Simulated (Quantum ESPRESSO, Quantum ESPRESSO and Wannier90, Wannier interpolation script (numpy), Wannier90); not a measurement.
# NiHg: spin Hall conductivity from Wannier functions

Wanted: a Wannier model of NiHg with spin–orbit coupling and its spin Hall conductivity.

Program: Quantum ESPRESSO and Wannier90. Level of theory: PBE, plane waves, spinors with spin–orbit coupling; Wannier interpolation. Results are calculated unless marked as measured.

Most raw output is cut from this account.

### Step 1. Set-up

It takes space group P4/mmm (No. 123, tetragonal). Conventional cell: a = 2.984 Å, b = 2.984 Å, c = 3.140 Å, α = 90.00°, β = 90.00°, γ = 90.00°. Nearest to Ni lie 8 Hg at 2.63 Å. Hg has 8 Ni at 2.63 Å nearest. Farther neighbours are not listed.

The cell is taken from the Crystallography Open Database. 

### Step 2. Self-consistent run

Anomalous and spin Hall currents need spin–orbit coupling here, so the states are spinors from the start. The run fixes the density and the energy scale for the windows of the Wannier step. With the coupling on, the direction of the moments lowers the symmetry and decides which components may be finite.

Starting order: parallel moments, majority spin along (0.00, 0.00, 1.00).

Contents of scf.in:

```
&control
  calculation = 'scf', prefix = 'w', outdir = './tmp', pseudo_dir = './pseudo'
/
&system
  ibrav = 0, nat = 2, ntyp = 2
  ecutwfc = 83
  occupations = 'smearing', smearing = 'fd', degauss = 0.003675
  nbnd = 55
  noncolin = .true., lspinorb = .true.
  starting_magnetization(1) = 0.067, angle1(1) = 0.0000, angle2(1) = 0.0000
/
&electrons
  conv_thr = 1e-09, mixing_beta = 0.4, mixing_mode = 'plain', electron_maxstep = 100
/
CELL_PARAMETERS angstrom
 2.98399062 0.00000000 0.00000000
 0.00000000 2.98399062 0.00000000
 0.00000000 0.00000000 3.14000000
ATOMIC_SPECIES
 Ni 1.0 Ni.upf
 Hg 1.0 Hg.upf
ATOMIC_POSITIONS crystal
 Ni 0.50000000 0.50000000 0.50000000
 Hg 0.00000000 0.00000000 0.00000000
K_POINTS automatic
 7 7 7 0 0 0
```

Launch:

```console
OMP_NUM_THREADS=1 mpirun -n 4 pw.x -nk 4 -in scf.in > scf.out
```

The job ended after 45 s (4 MPI ranks of Intel Xeon Platinum 8488C (Sapphire Rapids), shared host; 3 min of CPU time).

Read from the output:

```
Fermi energy           : 20.89 eV
magnetization          : 0, 0, 0 μB
absolute magnetization : 0 μB
```

The spin moment in the sphere vanishes on all atoms.

The moments are lost.

### Step 3. Reference path

A path that lies mostly off the mesh serves as the test of the interpolation.

Contents of bands.in:

```
&control
  calculation = 'bands', prefix = 'w', outdir = './tmp', pseudo_dir = './pseudo', verbosity = 'low'
/
&system
  ibrav = 0, nat = 2, ntyp = 2
  ecutwfc = 83
  occupations = 'smearing', smearing = 'fd', degauss = 0.003675
  nbnd = 55
  noncolin = .true., lspinorb = .true.
  starting_magnetization(1) = 0.067, angle1(1) = 0.0000, angle2(1) = 0.0000
/
&electrons
  conv_thr = 1e-09, mixing_beta = 0.4, mixing_mode = 'plain', electron_maxstep = 100, diago_full_acc = .true.
/
CELL_PARAMETERS angstrom
 2.98399062 0.00000000 0.00000000
 0.00000000 2.98399062 0.00000000
 0.00000000 0.00000000 3.14000000
ATOMIC_SPECIES
 Ni 1.0 Ni.upf
 Hg 1.0 Hg.upf
ATOMIC_POSITIONS crystal
 Ni 0.50000000 0.50000000 0.50000000
 Hg 0.00000000 0.00000000 0.00000000
K_POINTS crystal_b
6
 0.00000000 0.00000000 0.00000000 10
 0.00000000 0.50000000 0.00000000 10
 0.50000000 0.50000000 0.00000000 10
 0.00000000 0.00000000 0.00000000 10
 0.00000000 0.00000000 0.50000000 10
 0.00000000 0.50000000 0.50000000 10
```

Launch:

```console
OMP_NUM_THREADS=1 mpirun -n 4 pw.x -nk 4 -in bands.in > bands.out
```

Elapsed: 26 s, on 4 MPI ranks.

### Step 4. Non-self-consistent run

This interface needs every point of a uniform mesh, without symmetry, and many empty states for the outer window.

Contents of nscf.in:

```
&control
  calculation = 'nscf', prefix = 'w', outdir = './tmp', pseudo_dir = './pseudo', verbosity = 'low'
/
&system
  ibrav = 0, nat = 2, ntyp = 2
  ecutwfc = 83
  occupations = 'smearing', smearing = 'fd', degauss = 0.003675
  nbnd = 90
  noncolin = .true., lspinorb = .true.
  starting_magnetization(1) = 0.067, angle1(1) = 0.0000, angle2(1) = 0.0000
  nosym = .true., noinv = .true.
/
&electrons
  conv_thr = 1e-09, mixing_beta = 0.4, mixing_mode = 'plain', electron_maxstep = 100, diago_full_acc = .true.
/
CELL_PARAMETERS angstrom
 2.98399062 0.00000000 0.00000000
 0.00000000 2.98399062 0.00000000
 0.00000000 0.00000000 3.14000000
ATOMIC_SPECIES
 Ni 1.0 Ni.upf
 Hg 1.0 Hg.upf
ATOMIC_POSITIONS crystal
 Ni 0.50000000 0.50000000 0.50000000
 Hg 0.00000000 0.00000000 0.00000000
K_POINTS crystal
125
 0.0000000000 0.0000000000 0.0000000000 0.00800000
 0.0000000000 0.0000000000 0.2000000000 0.00800000
 0.0000000000 0.0000000000 0.4000000000 0.00800000
 ... (the rest of the uniform mesh)
```

Launch:

```console
OMP_NUM_THREADS=1 mpirun -n 4 pw.x -nk 4 -in nscf.in > nscf.out
```

Wall time 2 min (4 MPI ranks).

### Step 5. The interface to Wannier90

Overlaps between neighbouring points give spreads and the position operator; the spin matrices serve the spin current.

Contents of pw2wan.in:

```
&inputpp
  outdir = './tmp', prefix = 'w', seedname = 'w'
  write_mmn = .true., write_amn = .true., write_spn = .true., spn_formatted = .true.
/
```

Launch:

```console
OMP_NUM_THREADS=1 mpirun -n 4 pw2wannier90.x -in pw2wan.in > pw2wannier90.out
```

Wall time 30 s (4 MPI ranks).

### Step 6. Wannier90

The subspace is chosen for smoothness across the zone with the frozen states kept; with no localisation steps the functions are the projections of the trial orbitals on that subspace.

Contents of w.win:

```
num_wann = 36
num_bands = 74
exclude_bands = 1-16
dis_win_max = 65.05
dis_froz_max = 23.89
dis_num_iter = 100
dis_conv_tol = 1e-7
dis_mix_ratio = 0.8
num_iter = 0
conv_tol = 1e-6
conv_window = 4
num_print_cycles = 50
guiding_centres = true
spinors = true
spn_formatted = true
write_u_matrices = true
begin projections
f=0.500000,0.500000,0.500000:s;p;d
f=0.000000,0.000000,0.000000:s;p;d
end projections
begin unit_cell_cart
ang
 2.98399062 0.00000000 0.00000000
 0.00000000 2.98399062 0.00000000
 0.00000000 0.00000000 3.14000000
end unit_cell_cart
begin atoms_frac
Ni 0.50000000 0.50000000 0.50000000
Hg 0.00000000 0.00000000 0.00000000
end atoms_frac
mp_grid = 5 5 5
begin kpoints
 0.0000000000 0.0000000000 0.0000000000
 0.0000000000 0.0000000000 0.2000000000
 0.0000000000 0.0000000000 0.4000000000
 ... (the rest of the uniform mesh)
end kpoints
```

Launch:

```console
OMP_NUM_THREADS=1 mpirun -n 4 wannier90.x w > wannier90.out
```

Read from the output:

| Property | Result |
| --- | --- |
| gauge-invariant spread | 22.12 Å² |
| diagonal spread | 1.56e-4 Å² |
| off-diagonal spread | 17.36 Å² |
| total spread | 39.47 Å² |

### Step 7. Check of the interpolation

Before any sum the model is held against the path.

Contents of w.win:

```
(the same file with)
geninterp = true
```

Launch:

```console
OMP_NUM_THREADS=1 postw90.x w > geninterp.out
```

Wannier model against the run's bands. Electronic bands along the path, in eV, zero at the Fermi level; # counts the bands kept:

```tsv
point	#9	#10	#11	#12	#13	#14	#15	#16
Γ	-0.83	-0.83	-0.83	-0.83	-0.63	-0.62	5.99	5.99
halfway	-1.43	-1.43	-1.23	-1.23	-0.91	-0.91	2.45	2.45
X	-1.84	-1.84	-1.58	-1.58	-1.10	-1.10	-0.22	-0.22
halfway	-1.36	-1.36	-1.19	-1.19	-0.90	-0.90	-0.21	-0.21
M	-0.98	-0.98	-0.76	-0.76	-0.71	-0.71	-0.58	-0.58
halfway	-1.57	-1.57	-1.36	-1.36	-0.76	-0.76	3.69	3.69
Γ	-0.83	-0.83	-0.83	-0.83	-0.63	-0.62	5.99	5.99
halfway	-1.32	-1.32	-1.17	-1.17	-0.88	-0.88	0.86	0.86
Z	-1.69	-1.69	-1.51	-1.51	-1.03	-1.03	-0.49	-0.49
halfway	-1.41	-1.41	-1.10	-1.10	-0.89	-0.89	-0.47	-0.47
R	-1.27	-1.27	-0.78	-0.78	-0.72	-0.72	-0.62	-0.62
```

The same for DFT:

```tsv
point	#9	#10	#11	#12	#13	#14	#15	#16
Γ	-0.83	-0.83	-0.83	-0.83	-0.63	-0.63	4.79	4.79
X	-1.84	-1.84	-1.58	-1.58	-1.10	-1.10	-0.22	-0.22
M	-0.96	-0.96	-0.76	-0.76	-0.71	-0.71	-0.58	-0.58
Γ	-0.83	-0.83	-0.83	-0.83	-0.63	-0.63	4.79	4.79
Z	-1.68	-1.68	-1.51	-1.51	-1.03	-1.03	-0.53	-0.53
R	-1.30	-1.30	-0.78	-0.78	-0.72	-0.72	-0.62	-0.62
```

This step gave:

| Quantity | Value |
| --- | --- |
| miss along the path near the Fermi energy, r.m.s. | 0.0228 eV |
| miss along the path near the Fermi energy, largest | 0.1511 eV |

### Step 8. Interpolation on dense meshes

Now the model is summed over the zone. Several meshes show the convergence; the finer ones use the symmetry of the state to skip equivalent points.

A script takes Wannier90's subspace and gauge as they are, with no iterations of its own, and reads the exact spin matrices. Pairs of states closer than 0.02 eV are damped in the spin and orbital sums (the key broadening serves the optics alone). Meshes are rounded to multiples of the Wannier mesh, and the results are averaged over the point group, which imposes its zeros and equalities. The key l_leaves_out drops the listed p shells from the orbital operator. Vectors are given as (σ_yz, σ_zx, σ_xy). The axis is that of the majority spin, which the programs print as a positive magnetization (up less down electrons); the magnetic moment of electrons points against their spin, so papers that count along it give the other sign.

Contents of berry.in:

```
seed = w
model = wannier90
reduce_mesh = true
fermi_energy = 20.89160
temperature = 300
threads = 4
electrons = 22
meshes = 20 20 20  45 45 45  70 70 70
outer_window = 9.78 65.05
frozen_window = 9.78 23.89
l_leaves_out = 2 5  # p shells of the metals
broadening = 0.2
```

Launch:

```console
python berry.py berry.in
```

Counting electrons on the dense mesh moves the Fermi energy by -23 meV from the typed one; the mesh and smearing of the self-consistent run and the miss of the model all enter. All sums of the script use the moved value.

The model follows the run's bands within 1.5 eV of the Fermi energy to 23 meV r.m.s. and 151 meV at worst, inside the 50 and 400 meV that were set as limits.

On the meshes from coarse to fine the spin Hall component z:xy at 300 K reads 307, 305 and 304 (hbar/e) S/cm. The last step changes it by under 1 %, so at the Fermi energy the sum has settled for this model.

T = 300 K, mesh [70, 70, 70]. Spin Hall conductivity against shift of the Fermi energy, zero at the neutral filling; values in (hbar/e) S/cm:

```tsv
shift of the Fermi energy (eV)	z:xy	x:yz	y:zx
-1.50	-649	-720	-705
-1.35	-596	-795	-968
-1.20	-438	-616	-662
-1.05	-345	-290	-321
-0.95	-216	-142	-185
-0.80	199	319	249
-0.65	655	737	735
-0.50	420	498	523
-0.35	361	408	421
-0.20	345	357	363
-0.05	316	306	309
0.00	304	290	291
0.05	290	274	276
0.20	252	232	232
0.35	217	198	198
0.50	189	172	171
0.65	166	151	150
0.80	148	136	134
0.95	133	123	121
1.05	125	115	114
1.20	115	105	103
1.35	105	94.7	92.6
1.50	96.9	85.4	82.9
```

### Step 9. Spin Hall conductivity by postw90

postw90 gives one component by its own formula, as a check of size and sign.

Contents of w.win:

```
(the same file with)
berry = true
berry_task = shc
shc_method = qiao
berry_kmesh = 20 20 20
shc_alpha = 1
shc_beta = 2
shc_gamma = 3
kubo_adpt_smr = false
kubo_smr_fixed_en_width = 0.02
fermi_energy_min = 19.8916
fermi_energy_max = 21.8916
fermi_energy_step = 0.1
```

Launch:

```console
OMP_NUM_THREADS=1 mpirun -n 4 postw90.x w > shc.out
```

T = 0 K, mesh [20, 20, 20]. Table of spin Hall conductivity, z:xy by shift of the Fermi energy, zero at the Fermi energy typed for the model:

```tsv
shift of the Fermi energy (eV)	spin Hall conductivity, z:xy ((hbar/e) S/cm)
-1.000	-287
-0.900	-335
-0.800	253
-0.700	773
-0.600	489
-0.500	329
-0.400	344
-0.300	350
-0.200	300
-0.100	296
0.000	306
0.100	239
0.200	240
0.300	207
0.400	190
0.500	165
0.600	121
0.700	127
0.800	89.4
0.900	109
1.000	66.4
```

The scan is centred on the Fermi energy typed for the model. At zero temperature and on this coarse mesh it is a rough check: at zero shift it gives 306, and the dense sum at 300 K gave 304 for this component, at a Fermi energy moved by -23 meV.

### Step 10. By hand

The volume an atom is 13.98 Å³, and its cube root, d = 2.41 Å, serves as a length scale. One conductance quantum over that length gives (e²/h)/d = 3.874×10⁻⁵ S / 2.41×10⁻⁸ cm = 1607 S/cm. The computed 304 (ħ/e) × S/cm is 0.19 of that. For a sample with a resistivity of 50 μΩ cm (σ = 2×10⁴ S/cm, a value assumed for the example) the spin Hall angle, θ = (2e/ħ) σ_s/σ, would be 2 × 304/20000 = 3.0 %; authors who leave out the factor 2 quote half of that.

### Step 11. Results

```json
{
  "state": "non-magnetic",
  "spin Hall conductivity z:xy (spin:current,field) at 300 K": "304 (hbar/e) S/cm",
  "Wannier functions": "36, miss along the path 23 meV r.m.s. near the Fermi energy"
}
```

The spin Hall conductivity z:xy is 304 (hbar/e) S/cm. Within ±1.0 eV this spin Hall component is largest in size, about 655, with the Fermi energy shifted by -0.65 eV, and it changes sign in that range; away from zero shift the mesh wasn't checked. Only the intrinsic part is computed; wherever there are carriers, scattering adds side-jump and skew parts of either sign. The typed moments were lost or fell under 0.15 μB, so the values are those of a state taken as non-magnetic.

[Logs and program files are shortened in this print: banners, set-up blocks, solver, clock and traceback lines can be left out without a mark of their own.]

[Logs are printed without paths, hosts, clocks, repeated set-up lines and the standing remarks that a program may print on its own settings, such as how far it seeks lower states.]

[Hosts, paths, dates, database ids (printed as entryN), source tags and the programs' standing remarks are cut or masked in the printed files.]

[Where a cell is said to come from a database of computed structures, the database is the Materials Project.]

[Lattice constants of own cells that a recipe calls measured were typed without a cited source.]

[This study's Quantum ESPRESSO runs used version 7.5.]
